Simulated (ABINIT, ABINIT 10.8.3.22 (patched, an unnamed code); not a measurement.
# RbCl (Pm-3m): G0W0 with ABINIT, start to end

How does a plane-wave GW calculation on RbCl (Pm-3m) run from the first input to the gap?

Main program and level: ABINIT 10.8.3.22 (patched build); LDA and many-body steps on it, plane waves.

**1. Set-up**

The structure is cubic, space group Pm-3m (No. 221). Conventional cell: a = 3.936 Å, b = 3.936 Å, c = 3.936 Å, α = 90.00°, β = 90.00°, γ = 90.00°. Nearest to Rb lie 8 Cl at 3.41 Å. Nearest to Cl lie 8 Rb at 3.41 Å. Farther neighbours and most contacts between anions are not listed.

The cell and positions are those that the Materials Project relaxed with its own functionals (PBE, PBE+U or r2SCAN), kept fixed. This is not the form that RbCl usually takes at ambient conditions.

**2. Ground state**

This step: ABINIT 10.8.3.22 (patched build); DFT, LDA, plane waves, norm-conserving pseudopotentials.

The ground-state density comes first.

run.abi reads:

```
acell 3*1.0 Angstrom
rprim 
  3.935970510000 0.000000000000 0.000000000000
  0.000000000000 3.935970510000 0.000000000000
  0.000000000000 0.000000000000 3.935970510000
ntypat 2
znucl 37 17
natom 2
typat 1 2
xred 
  0.000000000000 0.000000000000 0.000000000000
  0.500000000000 0.500000000000 0.500000000000
pp_dirpath "pseudos"
pseudos "Rb.upf, Cl.upf"
ecut 24
ngkpt 6 6 6
nshiftk 1
shiftk 0 0 0
kptopt 1
chksymbreak 0
nband 13
occopt 1
tolvrs 1e-10
nstep 60
prtwf 0
optforces 0
optstress 0
indata_prefix "in"
outdata_prefix "out"
tmpdata_prefix "tmp"
```

Started as:

```sh
> abinit run.abi > log
```

Numbers of over 12 decimals in the logs are rounded to 6 here.

The program printed:

```text
.Version 10.8.3.22 of ABINIT. v10.8.2 released Aug 2026.

 Symmetries : space group Pm -3 m (#221); Bravais cP (primitive cubic)
================================================================================
 Values of the parameters that define the memory need of the present run
     intxc =       0    ionmov =       0      iscf =       7    lmnmax =       6
     lnmax =       6     mgfft =      36  mpssoang =       3    mqgrid =    3001
     natom =       2  nloc_mem =       1    nspden =       1   nspinor =       1
    nsppol =       1      nsym =      48    n1xccc =    2501    ntypat =       2
    occopt =       1   xclevel =       1
-    mband =          13        mffmem =           1         mkmem =          20
       mpw =        2332          nfft =       46656          nkpt =          20
================================================================================
  Rough estimation (10% accuracy) of disk space for files :
================================================================================

--------------------------------------------------------------------------------
------------- Echo of variables that govern the present computation ------------
--------------------------------------------------------------------------------
 -outvars: echo values of preprocessed input variables --------
            acell      1.8897261259E+00  1.8897261259E+00  1.8897261259E+00 Bohr

      chksymbreak           0
             ecut      2.40000000E+01 Hartree
-          fftalg         112

              ixc       -1012
              kpt      0.00000000E+00  0.00000000E+00  0.00000000E+00
                       1.66666667E-01  0.00000000E+00  0.00000000E+00
                       3.33333333E-01  0.00000000E+00  0.00000000E+00
                       5.00000000E-01  0.00000000E+00  0.00000000E+00
                       1.66666667E-01  1.66666667E-01  0.00000000E+00
                       3.33333333E-01  1.66666667E-01  0.00000000E+00
                       5.00000000E-01  1.66666667E-01  0.00000000E+00
                       3.33333333E-01  3.33333333E-01  0.00000000E+00
                       5.00000000E-01  3.33333333E-01  0.00000000E+00
   [... 9 further rows ...]
                       5.00000000E-01  5.00000000E-01  3.33333333E-01
                       5.00000000E-01  5.00000000E-01  5.00000000E-01
         kptrlatt        6    0    0      0    6    0      0    0    6
          kptrlen      4.46274378E+01
P           mkmem          20
            natom           2
            nband          13
            ngfft          36      36      36
             nkpt          20
            nstep          60
             nsym          48
           ntypat           2
              occ      2.000000  2.000000  2.000000  2.000000  2.000000  2.000000
                       2.000000  2.000000  0.000000  0.000000  0.000000  0.000000
                       0.000000
        optforces           0
        optstress           0
            prtwf           0
            rprim      3.9359705100E+00  0.0000000000E+00  0.0000000000E+00
[...]
spgroup         221

           tolvrs      1.00000000E-10

             xred      0.0000000000E+00  0.0000000000E+00  0.0000000000E+00
[...]
znucl       37.00000   17.00000

================================================================================

 chkinp: Checking input parameters for consistency.

================================================================================
== DATASET  1 ==================================================================
-   mpi_nproc: 1, omp_nthreads: -1 (-1 if OMP is not activated)

--- !DatasetInfo
iteration_state: {dtset: 1, }
dimensions: {natom: 2, nkpt: 20, mband: 13, nsppol: 1, nspinor: 1, nspden: 1, mpw: 2332, }
cutoff_energies: {ecut:  24.0, pawecutdg:  -1.0, }
electrons: {nelect:   1.60000000E+01, charge:   0.00000000E+00, occopt:   1.00000000E+00, tsmear:   1.00000000E-02, }

 Real(R)+Recip(G) space primitive vectors, cartesian coordinates (Bohr,Bohr^-1):
 R(1)=  7.4379063  0.0000000  0.0000000  G(1)=  0.1344464  0.0000000  0.0000000
 R(2)=  0.0000000  7.4379063  0.0000000  G(2)=  0.0000000  0.1344464  0.0000000
 R(3)=  0.0000000  0.0000000  7.4379063  G(3)=  0.0000000  0.0000000  0.1344464
 Unit cell volume ucvol=  4.1148320E+02 bohr^3
 Angles (23,13,12)=  9.00000000E+01  9.00000000E+01  9.00000000E+01 degrees

 getcut: wavevector=  0.0000  0.0000  0.0000  ngfft=  36  36  36
         ecut(hartree)=     24.000   => boxcut(ratio)=   2.19473

--- Pseudopotential description ------------------------------------------------
- Rb Generated using ONCVPSP code by D. R. Hamann
- 37.00000   9.00000  180309                  znucl, zion, pspdat
12 -1012 2 -1 2226                            pspcod,pspxc,lmax,lloc,mmax
     nproj     2     2     2
  pspatm : epsatm=   34.43095479
         --- l  ekb(1:nproj) -->
[...]
pspatm: atomic psp has been read  and splines computed

- Cl Generated using ONCVPSP code by D. R. Hamann
- 17.00000   7.00000  180309                  znucl, zion, pspdat
12 -1012 2 -1 1016                            pspcod,pspxc,lmax,lloc,mmax
     nproj     2     2     2
  pspatm : epsatm=    8.88507506
         --- l  ekb(1:nproj) -->
[...]
2   -2.920207   -0.831515
 pspatm: atomic psp has been read  and splines computed

   6.93056478E+02                                ecore*ucvol(ha*bohr**3)
--------------------------------------------------------------------------------

_setup2: Arith. and geom. avg. npw (full set) are    2312.403    2312.382

================================================================================

--- !BeginCycle
iteration_state: {dtset: 1, }
solver: {iscf: 7, nstep: 60, nline: 4, wfoptalg: 0, }
tolerances: {tolvrs: 1.00E-10, }

     iter   Etot(hartree)      deltaE(h)  residm     vres2
 ETOT  1  -43.625752825102    -4.363E+01 1.172E-01 8.524E+01
 ETOT  2  -43.648843154460    -2.309E-02 9.698E-03 3.529E+00
 ETOT  3  -43.650099599758    -1.256E-03 1.464E-03 1.112E+00
 ETOT  4  -43.650245950375    -1.464E-04 7.087E-04 5.461E-03
 ETOT  5  -43.650246330031    -3.797E-07 1.046E-03 3.941E-05
 ETOT  6  -43.650246334747    -4.716E-09 1.399E-03 1.626E-06
 ETOT  7  -43.650246334885    -1.380E-10 5.998E-04 4.542E-08
 ETOT  8  -43.650246334891    -5.230E-12 3.655E-04 6.914E-10
 ETOT  9  -43.650246334890     5.969E-13 3.672E-04 5.337E-12

 At SCF step    9       vres2   =  5.34E-12 < tolvrs=  1.00E-10 =>converged.

--- !ResultsGS
iteration_state: {dtset: 1, }
comment   : Summary of ground state results
lattice_vectors:
- [  7.4379063,   0.0000000,   0.0000000, ]
- [  0.0000000,   7.4379063,   0.0000000, ]
- [  0.0000000,   0.0000000,   7.4379063, ]
lattice_lengths: [   7.43791,    7.43791,    7.43791, ]
lattice_angles: [ 90.000,  90.000,  90.000, ] # degrees, (23, 13, 12)
lattice_volume:   4.1148320E+02
convergence: {deltae:  5.969E-13, res2:  5.337E-12, residm:  3.672E-04, diffor:  0.000E+00, }
etotal    :  -4.36502463E+01
entropy   :   0.00000000E+00
fermie    :  -1.69342842E-02
cartesian_stress_tensor: null
pressure_GPa: null
xred      :
- [  0.0000E+00,   0.0000E+00,   0.0000E+00, Rb]
- [  5.0000E-01,   5.0000E-01,   5.0000E-01, Cl]
cartesian_forces: null
force_length_stats: {min: null, max: null, mean: null, }

 Integrated electronic density in atomic spheres:
 ------------------------------------------------
 Atom  Sphere_radius  Integrated_density
    1        2.00000          5.99947195
    2        2.00000          5.03206509
================================================================================

 ----iterations are completed or convergence reached----

 Mean square residual over all n,k,spin=   44.570E-07; max=  36.724E-05
 reduced coordinates (array xred) for    2 atoms
       0.000000000000      0.000000000000      0.000000000000
       0.500000000000      0.500000000000      0.500000000000
 rms dE/dt=  0.0000E+00; max dE/dt=  0.0000E+00; dE/dt below (all hartree)
    1       0.000000000000      0.000000000000      0.000000000000
    2       0.000000000000      0.000000000000      0.000000000000

 cartesian coordinates (angstrom) at end:
    1      0.000000     0.000000     0.000000
    2      1.967985     1.967985     1.967985
 length scales=  1.889726125908  1.889726125908  1.889726125908 bohr
              =  1.000000000000  1.000000000000  1.000000000000 angstroms
 prteigrs : about to open file out_EIG
 Fermi (or HOMO) energy (hartree) =  -0.01693   Average Vxc (hartree)=  -0.32565
 Eigenvalues (hartree) for nkpt=  20  k points:
 kpt#   1, nband= 13, wtk=  0.00463, kpt=  0.0000  0.0000  0.0000 (reduced coord)
  -0.91673   -0.46998   -0.32537   -0.32537   -0.32537   -0.02048   -0.02048   -0.02048
   0.14930    0.20090    0.20090    0.38104    0.38104
 prteigrs : prtvol=0 or 1, do not print more k-points.

--- !EnergyTerms
iteration_state     : {dtset: 1, }
comment             : Components of total free energy in Hartree
kinetic             :  1.28411824148638E+01
hartree             :  6.45003414987536E+00
xc                  : -1.15142136546792E+01
Ewald energy        : -3.15876931880522E+01
psp_core            :  1.68428863202550E+00
local_psp           : -2.25858502844461E+01
non_local_psp       :  1.06200559552296E+00
total_energy        : -4.36502463348900E+01
total_energy_eV     : -1.18778371275091E+03
band_energy         : -4.99785927307081E+00

== END DATASET(S) ==============================================================
================================================================================

 -outvars: echo values of variables after computation  --------
           etotal     -4.3650246335E+01
            nband          13
             nkpt          20
          spgroup         221
 [... the other variables as echoed above ...]

 Calculation completed.
```

Run time: 25 s. Hardware: 1 MPI rank of Arm Neoverse N1, shared host; peak memory 0.07 GiB.

Numbers from this step:

```yaml
total_energy: -1187.7837 eV
gap: 4.523 eV
k_of_the_valence_top: 0.5, 0.5, 0
k_of_the_conduction_bottom: 0, 0, 0
least_direct_gap: 4.620 eV
```

The gap is indirect, with the least direct gap 0.10 eV higher.

(Part 1 of 3 ends here.)

[Paths, hosts, dates, memory and timing lines, banners, echoed tables and standing remarks are left out of the program output.]

[Logs are printed without paths, hosts, clocks, repeated set-up lines and the standing remarks that a program may print on its own settings, such as how far it seeks lower states.]

[Runs of the session that timed out or met a known fault of the program may be left out.]

[Hosts, paths, dates, database ids (printed as entryN), source tags and the programs' standing remarks are cut or masked in the printed files.]

[G0W0 gaps are taken among the corrected bands and points alone; a level outside them can change the order at an edge.]

[Where the unnamed code stands beside ABINIT at settings called matched, ABINIT's density can come from a denser mesh and the files from another edition; pairs whose starting gaps differed by over 0.03 eV were left out, so agreement reads better than it is.]
